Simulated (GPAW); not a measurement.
**Mg2Ge (Fm-3m): changed settings of a GW run in GPAW**

Aim: change inputs of a GW run on Mg2Ge (Fm-3m) and see what moves.

Program: GPAW 26.7.0. Level of theory: LDA and many-body steps on it, plane waves. Results are calculated unless marked as measured.

The database entry behind the starting cell differs from later determinations by our own check (0.1 to 0.3 % short, probably kX units), so it need not match the best structure at ambient conditions.

## Step 1: The structure

It takes space group Fm-3m (No. 225, cubic). The conventional cell has a = 6.378 Å, b = 6.378 Å, c = 6.378 Å, α = 90.00°, β = 90.00°, γ = 90.00°. Nearest to Mg lie 4 Ge at 2.76 Å. Nearest to Ge lie 8 Mg at 2.76 Å. Farther neighbours are not listed.

Structure file:

```
Mg Ge
1.0
     0.00000    3.18900    3.18900
     3.18900    0.00000    3.18900
     3.18900    3.18900    0.00000
Mg Ge
2 1
Cartesian
  1.5945 1.5945 1.5945
  4.7835 4.7835 4.7835
  0.0000 0.0000 0.0000
```

The cell and positions come from the Crystallography Open Database and are kept as given unless a step says otherwise.

## Step 2: Base

This step: GPAW 26.7.0; G0W0 on LDA, plane waves, PAW.

Now the one-shot GW correction: screening in the RPA, then the self-energy of the levels asked for.

The input, run.py:

```python
import json
import numpy as np
from gpaw.mpi import world
from gpaw.response.g0w0 import G0W0

gw = G0W0('full.gpw',
    filename='gw',
    kpts=[0, 5],
    bands=(10, 14),
    ecut=48,
    nbands=48,
    integrate_gamma='WS',
    ppa=True)
gw.calculate()
res = {mode: {k: v for k, v in r.items() if k != 'sigma_eskwn'}
       for mode, r in gw.all_results.items()}

if world.rank == 0:
    with open('result.json', 'w') as f:
        json.dump(res, f, default=lambda x: x.tolist())
```

Started as:

```console
> mpirun -n 4 gpaw python run.py
```

Numbers of over 12 decimals in the logs are rounded to 6 here.

What it wrote:

```text
Using integrator: PointIntegrator
FrequencyGridDescriptor(from 0.000+0.000j to 0.000+27.211j eV, 2 points)
Nonperiodic BCs:  [False False False]
Using integrator: PointIntegrator
FrequencyGridDescriptor(from 0.000+0.000j to 0.000+27.211j eV, 2 points)
Nonperiodic BCs:  [False False False]
  ___  _ _ _
 |   || | | |
 | | || | | |
 |__ ||_____|
 |___|

BZ k-points: Symmetries present (total): 48

  [... matrices ...]
64 k-points: 4 x 4 x 4 Monkhorst-Pack grid + [1/8,1/8,1/8]
8 k-points in the irreducible part of the Brillouin zone
       k-points in crystal coordinates                weights
   0:     0.00000000    0.00000000    0.00000000          1/64
   1:     0.25000000    0.25000000    0.00000000          6/64
   2:     0.25000000    0.25000000    0.25000000          8/64
   3:     0.50000000    0.25000000   -0.25000000          6/64
   4:     0.50000000    0.25000000    0.25000000         12/64
   5:     0.50000000    0.50000000    0.00000000          3/64
   6:     0.50000000    0.50000000    0.25000000         24/64
   7:     0.50000000    0.50000000    0.50000000          4/64

Distributing spins, k-points and bands (1 x 2 x 4) over 4 processes
Number of blocks: 1

Quasi particle states:
k-points (IBZ indices): [0, 5]
Band range: (10, 14)
  [... matrices ...]
Computational parameters:
Plane wave cut-off: 48 eV
Number of bands: 48
Coulomb cutoff: None
Broadening: 0.1 eV

fxc modes: GW
Kernel: RPA
Using Godby-Needs plasmon-pole approximation:
  Fitting energy: i*E0, E0 = 1.000 Hartree
Summing all q:

Calculating screened Coulomb potential
No Coulomb truncation
FrequencyGridDescriptor(from 0.000+0.000j to 0.000+27.211j eV, 2 points)
Removing empty qpoint cache files...

Calculating chi0 body with:
    Ground state adapter containing:
    Number of spins: 1
    Number of kpoints: 64
    Number of irreducible kpoints: 8
    Number of completely occupied states: 12
    Number of partially occupied states: 12
    Occupied states memory: 2.53125 M / cpu

    Linear response parametrization:
    q_c: [0.0, 0.0, 0.0]
    Number of frequency points: 2
    Planewave cutoff: 48.0
    Number of bands: 48
    Number of planewaves: 59
    Broadening (eta): 1e-06
    comm.size: 4
    kncomm.size: 4
    blockcomm.size: 1

    Memory estimate of potentially large arrays:
        chi0_wGG: 0.106232 M / cpu
Integrating chi0 body.

Symmetries of q_c:
    Direct symmetries (Uq -> q): 48
    Indirect symmetries (TUq -> q): 0
In total 48 allowed symmetries.

  [... matrices ...]
8 groups of equivalent kpoints. 87.5% reduction.

Integral kind: response function
Integrating chi0 head and wings.

Symmetries of q_c:
    Direct symmetries (Uq -> q): 48
    Indirect symmetries (TUq -> q): 0
In total 48 allowed symmetries.

  [... matrices ...]
8 groups of equivalent kpoints. 87.5% reduction.

Integral kind: response function wings

Calculating chi0 body with:
    Ground state adapter containing:
    Number of spins: 1
    Number of kpoints: 64
    Number of irreducible kpoints: 8
    Number of completely occupied states: 12
    Number of partially occupied states: 12
    Occupied states memory: 2.53125 M / cpu

    Linear response parametrization:
[... the further q-points ...]

Results:
f:      Occupation numbers
eps:     KS-eigenvalues [eV]
vxc:     KS vxc [eV]
exx:     Exact exchange [eV]
sigma:   Self-energies [eV]
dsigma:  Self-energy derivatives
Z:       Renormalization factors
qp:      QP-energies [eV]

k-point 0 (0): (0.000, 0.000, 0.000)                GW
band       f     eps     vxc     exx   sigma  dsigma       Z      qp
                                                                   GW
  10   1.000   4.334 -12.118 -13.069   1.200  -0.293   0.773   4.526
  11   1.000   4.334 -12.118 -13.069   1.200  -0.293   0.773   4.526
  12   0.000   5.261 -12.528  -8.254  -3.180  -0.283   0.780   6.115
  13   0.000   7.115 -10.413  -6.189  -3.635  -0.292   0.774   7.570

k-point 1 (5): (0.500, 0.500, 0.000)                GW
band       f     eps     vxc     exx   sigma  dsigma       Z      qp
                                                                   GW
  10   1.000   2.319 -11.236 -13.103   1.811  -0.327   0.754   2.277
  11   1.000   2.319 -11.236 -13.103   1.811  -0.327   0.754   2.277
  12   0.000   4.448  -8.559  -5.051  -3.177  -0.276   0.784   4.707
  13   0.000   4.790 -10.361  -6.619  -3.129  -0.287   0.777   5.266
```

The job ended after 13 s (4 MPI ranks of Arm Neoverse V1, shared host; peak memory 1.1 GiB; 53 s of CPU time).

Numbers from this step:

```
G0W0 gap on the points computed              : 0.1814 eV
least direct G0W0 gap on the computed points : 1.589 eV
Z at the valence top                         : 0.7734
Z at the conduction bottom                   : 0.7835
starting gap on the mesh                     : 0.1141 eV
k of the valence top                         : 0, 0, 0
k of the conduction bottom                   : 0.5, 0.5, 0
```

The gap on the mesh goes from 0.11 eV to 0.18 eV, a correction of +0.07 eV.

## Step 3: Low response cutoff

Edit run.py of step 2 so:

```diff
@@ -9,4 +9,4 @@
     bands=(10, 14),
-    ecut=48,
-    nbands=48,
+    ecut=10,
+    nbands=75,
     integrate_gamma='WS',
```

Started as:

```console
> mpirun -n 4 gpaw python run.py
```

What it wrote:

```text
Using integrator: PointIntegrator
FrequencyGridDescriptor(from 0.000+0.000j to 0.000+27.211j eV, 2 points)
Nonperiodic BCs:  [False False False]
Using integrator: PointIntegrator
FrequencyGridDescriptor(from 0.000+0.000j to 0.000+27.211j eV, 2 points)
Nonperiodic BCs:  [False False False]
  ___  _ _ _
 |   || | | |
 | | || | | |
 |__ ||_____|
 |___|

BZ k-points: Symmetries present (total): 48

  [... matrices ...]
64 k-points: 4 x 4 x 4 Monkhorst-Pack grid + [1/8,1/8,1/8]
8 k-points in the irreducible part of the Brillouin zone
       k-points in crystal coordinates                weights
   0:     0.00000000    0.00000000    0.00000000          1/64
   1:     0.25000000    0.25000000    0.00000000          6/64
   2:     0.25000000    0.25000000    0.25000000          8/64
[...]
6:     0.50000000    0.50000000    0.25000000         24/64
   7:     0.50000000    0.50000000    0.50000000          4/64

Distributing spins, k-points and bands (1 x 2 x 4) over 4 processes
Number of blocks: 1

Quasi particle states:
k-points (IBZ indices): [0, 5]
Band range: (10, 14)
  [... matrices ...]
Computational parameters:
Plane wave cut-off: 10 eV
Number of bands: 75
Coulomb cutoff: None
Broadening: 0.1 eV

fxc modes: GW
Kernel: RPA
Using Godby-Needs plasmon-pole approximation:
  Fitting energy: i*E0, E0 = 1.000 Hartree
Summing all q:

Calculating screened Coulomb potential
No Coulomb truncation
FrequencyGridDescriptor(from 0.000+0.000j to 0.000+27.211j eV, 2 points)
Removing empty qpoint cache files...

Calculating chi0 body with:
    Ground state adapter containing:
    Number of spins: 1
    Number of kpoints: 64
    Number of irreducible kpoints: 8
    Number of completely occupied states: 12
    Number of partially occupied states: 12
[...]
Number of frequency points: 2
    Planewave cutoff: 10.0
    Number of bands: 75
    Number of planewaves: 1
    Broadening (eta): 1e-06
    comm.size: 4
    kncomm.size: 4
    blockcomm.size: 1

    Memory estimate of potentially large arrays:
        chi0_wGG: 3.0517578125e-05 M / cpu
Integrating chi0 body.

Symmetries of q_c:
    Direct symmetries (Uq -> q): 48
    Indirect symmetries (TUq -> q): 0
In total 48 allowed symmetries.

  [... matrices ...]
8 groups of equivalent kpoints. 87.5% reduction.

Integral kind: response function
Integrating chi0 head and wings.

Symmetries of q_c:
    Direct symmetries (Uq -> q): 48
    Indirect symmetries (TUq -> q): 0
In total 48 allowed symmetries.

  [... matrices ...]
8 groups of equivalent kpoints. 87.5% reduction.

Integral kind: response function wings

Calculating chi0 body with:
    Ground state adapter containing:
    Number of spins: 1
    Number of kpoints: 64
    Number of irreducible kpoints: 8
    Number of completely occupied states: 12
    Number of partially occupied states: 12
    Occupied states memory: 2.53125 M / cpu

    Linear response parametrization:
[... the further q-points ...]

Results:
f:      Occupation numbers
eps:     KS-eigenvalues [eV]
vxc:     KS vxc [eV]
exx:     Exact exchange [eV]
sigma:   Self-energies [eV]
dsigma:  Self-energy derivatives
Z:       Renormalization factors
qp:      QP-energies [eV]

k-point 0 (0): (0.000, 0.000, 0.000)                GW
band       f     eps     vxc     exx   sigma  dsigma       Z      qp
                                                                   GW
  10   1.000   4.334 -12.118 -13.069   1.591  -0.248   0.801   4.846
  11   1.000   4.334 -12.118 -13.069   1.591  -0.248   0.801   4.846
  12   0.000   5.261 -12.528  -8.254  -2.939  -0.247   0.802   6.333
[...]
k-point 1 (5): (0.500, 0.500, 0.000)                GW
band       f     eps     vxc     exx   sigma  dsigma       Z      qp
                                                                   GW
[...]
12   0.000   4.448  -8.559  -5.051  -2.894  -0.253   0.798   4.938
  13   0.000   4.790 -10.361  -6.619  -2.671  -0.252   0.798   5.645
```

It took 17 s on 4 MPI ranks; peak memory 1.1 GiB; 69 s of CPU time.

This step gave:

| Property | Result |
| --- | --- |
| G0W0 gap on the points computed | 0.09176 eV |
| least direct G0W0 gap on the computed points | 1.487 eV |
| Z at the valence top | 0.8014 |
| Z at the conduction bottom | 0.7982 |
| starting gap on the mesh | 0.1141 eV |
| k of the valence top | 0, 0, 0 |
| k of the conduction bottom | 0.5, 0.5, 0 |

## Step 4: More bands than the file holds

Edit run.py of step 3 so:

```diff
@@ -9,4 +9,4 @@
     bands=(10, 14),
-    ecut=10,
-    nbands=75,
+    ecut=64,
+    nbands=924,
     integrate_gamma='WS',
```

Started as:

```console
> mpirun -n 4 gpaw python run.py
```

What it wrote:

```text
Using integrator: PointIntegrator
FrequencyGridDescriptor(from 0.000+0.000j to 0.000+27.211j eV, 2 points)
Nonperiodic BCs:  [False False False]
Using integrator: PointIntegrator
FrequencyGridDescriptor(from 0.000+0.000j to 0.000+27.211j eV, 2 points)
Nonperiodic BCs:  [False False False]
  ___  _ _ _
 |   || | | |
 | | || | | |
 |__ ||_____|
 |___|

BZ k-points: Symmetries present (total): 48

  [... matrices ...]
64 k-points: 4 x 4 x 4 Monkhorst-Pack grid + [1/8,1/8,1/8]
8 k-points in the irreducible part of the Brillouin zone
       k-points in crystal coordinates                weights
   0:     0.00000000    0.00000000    0.00000000          1/64
   1:     0.25000000    0.25000000    0.00000000          6/64
   2:     0.25000000    0.25000000    0.25000000          8/64
[...]
6:     0.50000000    0.50000000    0.25000000         24/64
   7:     0.50000000    0.50000000    0.50000000          4/64

Distributing spins, k-points and bands (1 x 2 x 4) over 4 processes
Number of blocks: 1

Quasi particle states:
k-points (IBZ indices): [0, 5]
Band range: (10, 14)
  [... matrices ...]
Computational parameters:
Plane wave cut-off: 64 eV
Number of bands: 924
Coulomb cutoff: None
Broadening: 0.1 eV

fxc modes: GW
Kernel: RPA
Using Godby-Needs plasmon-pole approximation:
  Fitting energy: i*E0, E0 = 1.000 Hartree
Summing all q:

Calculating screened Coulomb potential
No Coulomb truncation
FrequencyGridDescriptor(from 0.000+0.000j to 0.000+27.211j eV, 2 points)
Removing empty qpoint cache files...

Calculating chi0 body with:
    Ground state adapter containing:
    Number of spins: 1
    Number of kpoints: 64
    Number of irreducible kpoints: 8
    Number of completely occupied states: 12
    Number of partially occupied states: 12
    Occupied states memory: 2.53125 M / cpu

    Linear response parametrization:
    q_c: [0.0, 0.0, 0.0]
    Number of frequency points: 2
    Planewave cutoff: 64.0
    Number of bands: 924
    Number of planewaves: 65
    Broadening (eta): 1e-06
    comm.size: 4
    kncomm.size: 4
    blockcomm.size: 1

    Memory estimate of potentially large arrays:
        chi0_wGG: 0.128937 M / cpu
Integrating chi0 body.

Symmetries of q_c:
    Direct symmetries (Uq -> q): 48
    Indirect symmetries (TUq -> q): 0
In total 48 allowed symmetries.

  [... matrices ...]
8 groups of equivalent kpoints. 87.5% reduction.

Integral kind: response function

--- the script ended with ---
AssertionError: Increase GS-nbands or decrease chi0-nbands!
```

The job ended after 13 s (4 MPI ranks; peak memory 0.98 GiB).

The run stopped with an error after 13 s.

The program's words: AssertionError: Increase GS-nbands or decrease chi0-nbands!

The fault put into this input: more bands than the file holds.

## Step 5: Side by side

Times are wall times on 4 MPI ranks of Arm Neoverse V1, shared host, good to a factor of about two.

```tsv
run	mesh	bands	screening cutoff (eV)	DFT gap (eV)	gap on the mesh (eV)	direct (eV)	time
base	4×4×4	48	48	0.114	0.181	1.589	13 s
low response cutoff	4×4×4	75	10	0.114	0.092	1.487	17 s
```

## Step 6: Outcome

- base: 0.181 eV
- low response cutoff: 0.092 eV
- known limits: not at the basis limit; no spin-orbit coupling; coarse k mesh

What this shows: Low response cutoff: −0.090 eV against base (keys changed: ecut_chi and nbands; the shift is their joint effect). Bands and cutoff are finite, so the gap is not at the basis limit. The miss can reach some tenths of an eV and take either sign; the mesh is an error of its own. These stock PAW sets were not made for GW; the filled d or f shell of Ge lies in the frozen core, which bears on start and correction. In the G0W0 runs levels were corrected at 2 k points alone, so a gap called «on the mesh» is the least over those, and an edge elsewhere would be missed. The 4×4×4 mesh is coarse for this cell, which bears on the long-range parts of exchange and screening. The many-body steps are scalar-relativistic: spin-orbit coupling is not in them.

[Paths, hosts, dates, memory and timing lines, banners, echoed tables and standing remarks are left out of the program output.]

[Logs are printed without paths, hosts, clocks, repeated set-up lines and the standing remarks that a program may print on its own settings, such as how far it seeks lower states.]

[Runs of the session that timed out or met a known fault of the program may be left out.]

[Hosts, paths, dates, database ids (printed as entryN), source tags and the programs' standing remarks are cut or masked in the printed files.]
